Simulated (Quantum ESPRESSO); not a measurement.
# MnAs: the choice of functional, part 2 of 3

How much do the magnetic results of MnAs hang on the functional?

Quantum ESPRESSO 7.5; LDA; plane waves with GBRV 1.5 LDA potentials, no spin-orbit coupling (settings of the first rung).

So far, largest spin moment in the atom's sphere (μB): step 2 (rung 1, start ferro ++, LDA GBRV, Quantum ESPRESSO) 2.95; step 3 (rung 1, start antiferro +-, LDA GBRV, Quantum ESPRESSO) 2.80; step 4 (rung 2, start ferro ++, PBEsol GBRV, Quantum ESPRESSO) 3.13; step 5 (rung 2, start antiferro +-, PBEsol GBRV, Quantum ESPRESSO) 2.99; step 6 (rung 3, start ferro ++, PBE GBRV, Quantum ESPRESSO) 3.16.

The database entry behind the starting cell differs from later determinations by our own check (0.1 to 0.3 % short, probably kX units), so it need not match the best structure at ambient conditions.

## (7) Rung 3, start antiferro +-

Level of this step: PBE; plane waves with GBRV 1.5 PBE potentials, no spin-orbit coupling (Quantum ESPRESSO).

Input file pw.in:

```
&CONTROL
  calculation = 'scf'
  prefix = 'pwscf'
  outdir = './tmp'
  pseudo_dir = './pseudo'
  disk_io = 'nowf'
  tprnfor = .true.
  tstress = .true.
/
&SYSTEM
  ibrav = 0
  celldm(1) = 8
  nat = 4
  ntyp = 3
  ecutwfc = 40
  ecutrho = 280
  nbnd = 28
  occupations = 'smearing'
  smearing = 'fd'
  degauss = 0.00734986
  nspin = 2
  starting_magnetization(1) = 0.2333
  starting_magnetization(2) = -0.2333
  starting_magnetization(3) = 0
/
&ELECTRONS
  conv_thr = 8d-09
  electron_maxstep = 150
  mixing_beta = 0.3
/
ATOMIC_SPECIES
Mn1    54.9380 mn_pbe_v1.5.uspp.F.UPF
Mn2    54.9380 mn_pbe_v1.5.uspp.F.UPF
As     74.9216 as_pbe_v1.uspp.F.UPF
CELL_PARAMETERS alat
   0.8763604902952    0.0000000000000    0.0000000000000
  -0.4381802451476    0.7589504474591    0.0000000000000
   0.0000000000000    0.0000000000000    1.3443039219057
ATOMIC_POSITIONS crystal
Mn1     0.0000000000    0.0000000000    0.0000000000
Mn2     0.0000000000    0.0000000000    0.5000000000
As      0.3333333333    0.6666666667    0.2500000000
As      0.6666666667    0.3333333333    0.7500000000
K_POINTS automatic
8 8 8 0 0 0
```

Run with:

```bash
$ OMP_NUM_THREADS=1 mpirun -n 2 pw.x -nk 2 -in pw.in > pw.out
```

The log of the run:

```text
     [... lines left out ...]
Program PWSCF v.7.5 starts
     [... lines left out ...]
     number of atoms/cell      =            4
     [... lines left out ...]
     number of electrons       =        40.00
     number of Kohn-Sham states=           28
     kinetic-energy cutoff     =      40.0000  Ry
     charge density cutoff     =     280.0000  Ry
     scf convergence threshold =      8.0E-09
     [... lines left out ...]
     12 Sym. Ops., with inversion, found
     [... lines left out ...]
     number of k points=    65  Fermi-Dirac smearing, width (Ry)=  0.0073
     [... lines left out ...]
     iteration # 13     ecut=    40.00 Ry     beta= 0.30
     [... lines left out ...]
     Magnetic moment per site  (integrated on atomic sphere of radius R)
     atom   1 (R=0.251)  charge= 13.3604  magn=  3.0156
     atom   2 (R=0.251)  charge= 13.3605  magn= -3.0152
     atom   3 (R=0.251)  charge=  2.9910  magn= -0.0000
     atom   4 (R=0.251)  charge=  2.9910  magn= -0.0000
     [... lines left out ...]
     the Fermi energy is    11.0832 ev
!    total energy              =    -503.01808459 Ry
     estimated scf accuracy    <          5.2E-09 Ry
     smearing contrib. (-TS)   =      -0.00872495 Ry
     [... lines left out ...]
     total magnetization       =     0.00 Bohr mag/cell
     absolute magnetization    =     6.60 Bohr mag/cell
     convergence has been achieved in  13 iterations
     [... lines left out ...]
     Total force =     0.000014     Total SCF correction =     0.000001
     [... lines left out ...]
          total   stress  (Ry/bohr**3)                   (kbar)     P=      -48.54
     [... lines left out ...]
```

The job ended after 47 s (2 MPI ranks of Intel Xeon 6975P-C (Granite Rapids), shared host; peak memory 0.38 GiB; 94 s of CPU time).

This step gave:

* magnetization: 0 μB
* final state: antiferromagnetic
* largest moment: 3.016 μB

## (8) Rung 4, start ferro ++

pw.in, as its differences from that of step 7:

```diff
@@ -13,6 +13,7 @@
   nat = 4
-  ntyp = 3
+  ntyp = 2
   ecutwfc = 40
   ecutrho = 280
-  nbnd = 28
+  nbnd = 32
+  input_dft = 'wc'
   occupations = 'smearing'
@@ -22,4 +23,3 @@
   starting_magnetization(1) = 0.2333
-  starting_magnetization(2) = -0.2333
-  starting_magnetization(3) = 0
+  starting_magnetization(2) = 0
 /
@@ -31,4 +31,3 @@
 ATOMIC_SPECIES
-Mn1    54.9380 mn_pbe_v1.5.uspp.F.UPF
-Mn2    54.9380 mn_pbe_v1.5.uspp.F.UPF
+Mn     54.9380 mn_pbe_v1.5.uspp.F.UPF
 As     74.9216 as_pbe_v1.uspp.F.UPF
@@ -39,4 +38,4 @@
 ATOMIC_POSITIONS crystal
-Mn1     0.0000000000    0.0000000000    0.0000000000
-Mn2     0.0000000000    0.0000000000    0.5000000000
+Mn      0.0000000000    0.0000000000    0.0000000000
+Mn      0.0000000000    0.0000000000    0.5000000000
 As      0.3333333333    0.6666666667    0.2500000000
```

The log of the run:

```text
     [... lines left out ...]
Program PWSCF v.7.5 starts
     [... lines left out ...]
     number of atoms/cell      =            4
     [... lines left out ...]
     number of electrons       =        40.00
     number of Kohn-Sham states=           32
     kinetic-energy cutoff     =      40.0000  Ry
     charge density cutoff     =     280.0000  Ry
     scf convergence threshold =      8.0E-09
     [... lines left out ...]
     24 Sym. Ops., with inversion, found (12 have fractional translation)
     [... lines left out ...]
     number of k points=    50  Fermi-Dirac smearing, width (Ry)=  0.0073
     [... lines left out ...]
     iteration # 12     ecut=    40.00 Ry     beta= 0.30
     [... lines left out ...]
     Magnetic moment per site  (integrated on atomic sphere of radius R)
     atom   1 (R=0.251)  charge= 13.3572  magn=  3.1424
     atom   2 (R=0.251)  charge= 13.3572  magn=  3.1424
     atom   3 (R=0.251)  charge=  2.9964  magn= -0.1268
     atom   4 (R=0.251)  charge=  2.9964  magn= -0.1268
     [... lines left out ...]
     the Fermi energy is    11.0989 ev
!    total energy              =    -502.48106378 Ry
     estimated scf accuracy    <          5.7E-09 Ry
     smearing contrib. (-TS)   =      -0.00632783 Ry
     [... lines left out ...]
     total magnetization       =     6.25 Bohr mag/cell
     absolute magnetization    =     7.01 Bohr mag/cell
     convergence has been achieved in  12 iterations
     [... lines left out ...]
     Total force =     0.000000     Total SCF correction =     0.000000
     [... lines left out ...]
          total   stress  (Ry/bohr**3)                   (kbar)     P=      -73.31
     [... lines left out ...]
```

Run time: 37 s. Hardware: 2 MPI ranks; peak memory 0.36 GiB; 75 s of CPU time.

Read from the output:

* magnetization: 6.25 μB
* final state: ferromagnetic
* largest moment: 3.142 μB

## (9) Rung 4, start antiferro +-

pw.in, as its differences from that of step 8:

```diff
@@ -13,6 +13,6 @@
   nat = 4
-  ntyp = 2
+  ntyp = 3
   ecutwfc = 40
   ecutrho = 280
-  nbnd = 32
+  nbnd = 28
   input_dft = 'wc'
@@ -23,3 +23,4 @@
   starting_magnetization(1) = 0.2333
-  starting_magnetization(2) = 0
+  starting_magnetization(2) = -0.2333
+  starting_magnetization(3) = 0
 /
@@ -31,3 +32,4 @@
 ATOMIC_SPECIES
-Mn     54.9380 mn_pbe_v1.5.uspp.F.UPF
+Mn1    54.9380 mn_pbe_v1.5.uspp.F.UPF
+Mn2    54.9380 mn_pbe_v1.5.uspp.F.UPF
 As     74.9216 as_pbe_v1.uspp.F.UPF
@@ -38,4 +40,4 @@
 ATOMIC_POSITIONS crystal
-Mn      0.0000000000    0.0000000000    0.0000000000
-Mn      0.0000000000    0.0000000000    0.5000000000
+Mn1     0.0000000000    0.0000000000    0.0000000000
+Mn2     0.0000000000    0.0000000000    0.5000000000
 As      0.3333333333    0.6666666667    0.2500000000
```

The log of the run:

```text
     [... lines left out ...]
Program PWSCF v.7.5 starts
     [... lines left out ...]
     number of atoms/cell      =            4
     [... lines left out ...]
     number of electrons       =        40.00
     number of Kohn-Sham states=           28
     kinetic-energy cutoff     =      40.0000  Ry
     charge density cutoff     =     280.0000  Ry
     scf convergence threshold =      8.0E-09
     [... lines left out ...]
     12 Sym. Ops., with inversion, found
     [... lines left out ...]
     number of k points=    65  Fermi-Dirac smearing, width (Ry)=  0.0073
     [... lines left out ...]
     iteration # 13     ecut=    40.00 Ry     beta= 0.30
     [... lines left out ...]
     Magnetic moment per site  (integrated on atomic sphere of radius R)
     atom   1 (R=0.251)  charge= 13.3610  magn=  3.0031
     atom   2 (R=0.251)  charge= 13.3610  magn= -3.0032
     atom   3 (R=0.251)  charge=  2.9896  magn=  0.0000
     atom   4 (R=0.251)  charge=  2.9896  magn=  0.0000
     [... lines left out ...]
     the Fermi energy is    10.9313 ev
!    total energy              =    -502.47122009 Ry
     estimated scf accuracy    <          3.2E-09 Ry
     smearing contrib. (-TS)   =      -0.00878018 Ry
     [... lines left out ...]
     total magnetization       =    -0.00 Bohr mag/cell
     absolute magnetization    =     6.57 Bohr mag/cell
     convergence has been achieved in  13 iterations
     [... lines left out ...]
     Total force =     0.000003     Total SCF correction =     0.000035
     [... lines left out ...]
          total   stress  (Ry/bohr**3)                   (kbar)     P=      -91.90
     [... lines left out ...]
```

The job ended after 46 s (2 MPI ranks; peak memory 0.38 GiB).

This step gave:

| Quantity | Value |
| --- | --- |
| magnetization | 0 μB |
| final state | antiferromagnetic |
| largest moment | 3.003 μB |

## (10) Rung 5, start ferro ++

Input file pw.in:

```
&CONTROL
  calculation = 'scf'
  prefix = 'pwscf'
  outdir = './tmp'
  pseudo_dir = './pseudo'
  disk_io = 'nowf'
  tprnfor = .true.
  tstress = .true.
/
&SYSTEM
  ibrav = 0
  celldm(1) = 8
  nat = 4
  ntyp = 2
  ecutwfc = 40
  ecutrho = 280
  nbnd = 32
  input_dft = 'revpbe'
  occupations = 'smearing'
  smearing = 'fd'
  degauss = 0.00734986
  nspin = 2
  starting_magnetization(1) = 0.2333
  starting_magnetization(2) = 0
/
&ELECTRONS
  conv_thr = 8d-09
  electron_maxstep = 150
  mixing_beta = 0.3
/
ATOMIC_SPECIES
Mn     54.9380 mn_pbe_v1.5.uspp.F.UPF
As     74.9216 as_pbe_v1.uspp.F.UPF
CELL_PARAMETERS alat
   0.8763604902952    0.0000000000000    0.0000000000000
  -0.4381802451476    0.7589504474591    0.0000000000000
   0.0000000000000    0.0000000000000    1.3443039219057
ATOMIC_POSITIONS crystal
Mn      0.0000000000    0.0000000000    0.0000000000
Mn      0.0000000000    0.0000000000    0.5000000000
As      0.3333333333    0.6666666667    0.2500000000
As      0.6666666667    0.3333333333    0.7500000000
K_POINTS automatic
8 8 8 0 0 0
```

The log of the run:

```text
     [... lines left out ...]
Program PWSCF v.7.5 starts
     [... lines left out ...]
     number of atoms/cell      =            4
     [... lines left out ...]
     number of electrons       =        40.00
     number of Kohn-Sham states=           32
     kinetic-energy cutoff     =      40.0000  Ry
     charge density cutoff     =     280.0000  Ry
     scf convergence threshold =      8.0E-09
     [... lines left out ...]
     24 Sym. Ops., with inversion, found (12 have fractional translation)
     [... lines left out ...]
     number of k points=    50  Fermi-Dirac smearing, width (Ry)=  0.0073
     [... lines left out ...]
     iteration # 13     ecut=    40.00 Ry     beta= 0.30
     [... lines left out ...]
     Magnetic moment per site  (integrated on atomic sphere of radius R)
     atom   1 (R=0.251)  charge= 13.3516  magn=  3.1903
     atom   2 (R=0.251)  charge= 13.3516  magn=  3.1903
     atom   3 (R=0.251)  charge=  2.9993  magn= -0.1333
     atom   4 (R=0.251)  charge=  2.9993  magn= -0.1333
     [... lines left out ...]
     the Fermi energy is    11.3459 ev
!    total energy              =    -503.21749330 Ry
     estimated scf accuracy    <          7.8E-10 Ry
     smearing contrib. (-TS)   =      -0.00620422 Ry
     [... lines left out ...]
     total magnetization       =     6.32 Bohr mag/cell
     absolute magnetization    =     7.13 Bohr mag/cell
     convergence has been achieved in  13 iterations
     [... lines left out ...]
     Total force =     0.000000     Total SCF correction =     0.000000
     [... lines left out ...]
          total   stress  (Ry/bohr**3)                   (kbar)     P=       -6.44
     [... lines left out ...]
```

The job ended after 40 s (2 MPI ranks; peak memory 0.36 GiB; 81 s of CPU time).

Numbers from this step:

| Quantity | Value |
| --- | --- |
| magnetization | 6.322 μB |
| final state | ferromagnetic |
| largest moment | 3.190 μB |

## (11) Rung 5, start antiferro +-

pw.in, as its differences from that of step 10:

```diff
@@ -13,6 +13,6 @@
   nat = 4
-  ntyp = 2
+  ntyp = 3
   ecutwfc = 40
   ecutrho = 280
-  nbnd = 32
+  nbnd = 28
   input_dft = 'revpbe'
@@ -23,3 +23,4 @@
   starting_magnetization(1) = 0.2333
-  starting_magnetization(2) = 0
+  starting_magnetization(2) = -0.2333
+  starting_magnetization(3) = 0
 /
@@ -31,3 +32,4 @@
 ATOMIC_SPECIES
-Mn     54.9380 mn_pbe_v1.5.uspp.F.UPF
+Mn1    54.9380 mn_pbe_v1.5.uspp.F.UPF
+Mn2    54.9380 mn_pbe_v1.5.uspp.F.UPF
 As     74.9216 as_pbe_v1.uspp.F.UPF
@@ -38,4 +40,4 @@
 ATOMIC_POSITIONS crystal
-Mn      0.0000000000    0.0000000000    0.0000000000
-Mn      0.0000000000    0.0000000000    0.5000000000
+Mn1     0.0000000000    0.0000000000    0.0000000000
+Mn2     0.0000000000    0.0000000000    0.5000000000
 As      0.3333333333    0.6666666667    0.2500000000
```

The log of the run:

```text
     [... lines left out ...]
Program PWSCF v.7.5 starts
     [... lines left out ...]
     number of atoms/cell      =            4
     [... lines left out ...]
     number of electrons       =        40.00
     number of Kohn-Sham states=           28
     kinetic-energy cutoff     =      40.0000  Ry
     charge density cutoff     =     280.0000  Ry
     scf convergence threshold =      8.0E-09
     [... lines left out ...]
     12 Sym. Ops., with inversion, found
     [... lines left out ...]
     number of k points=    65  Fermi-Dirac smearing, width (Ry)=  0.0073
     [... lines left out ...]
     iteration # 14     ecut=    40.00 Ry     beta= 0.30
     [... lines left out ...]
     Magnetic moment per site  (integrated on atomic sphere of radius R)
     atom   1 (R=0.251)  charge= 13.3560  magn=  3.0479
     atom   2 (R=0.251)  charge= 13.3560  magn= -3.0478
     atom   3 (R=0.251)  charge=  2.9921  magn= -0.0000
     atom   4 (R=0.251)  charge=  2.9921  magn= -0.0000
     [... lines left out ...]
     the Fermi energy is    11.1660 ev
!    total energy              =    -503.20742902 Ry
     estimated scf accuracy    <          7.9E-10 Ry
     smearing contrib. (-TS)   =      -0.00859700 Ry
     [... lines left out ...]
     total magnetization       =     0.00 Bohr mag/cell
     absolute magnetization    =     6.67 Bohr mag/cell
     convergence has been achieved in  14 iterations
     [... lines left out ...]
     Total force =     0.000004     Total SCF correction =     0.000013
     [... lines left out ...]
          total   stress  (Ry/bohr**3)                   (kbar)     P=      -24.74
     [... lines left out ...]
```

Run time: 49 s. Hardware: 2 MPI ranks; peak memory 0.38 GiB.

Read from the output:

```
magnetization  : 0 μB
final state    : antiferromagnetic
largest moment : 3.048 μB
```

(Continued in part 3 of 3.)

[Logs and program files are shortened in this print: banners, set-up blocks, solver, clock and traceback lines can be left out without a mark of their own.]

[Logs are printed without paths, hosts, clocks, repeated set-up lines and the standing remarks that a program may print on its own settings, such as how far it seeks lower states.]

[Hosts, paths, dates, database ids (printed as entryN), source tags and the programs' standing remarks are cut or masked in the printed files.]

[Where a cell is said to come from a database of computed structures, the database is the Materials Project.]
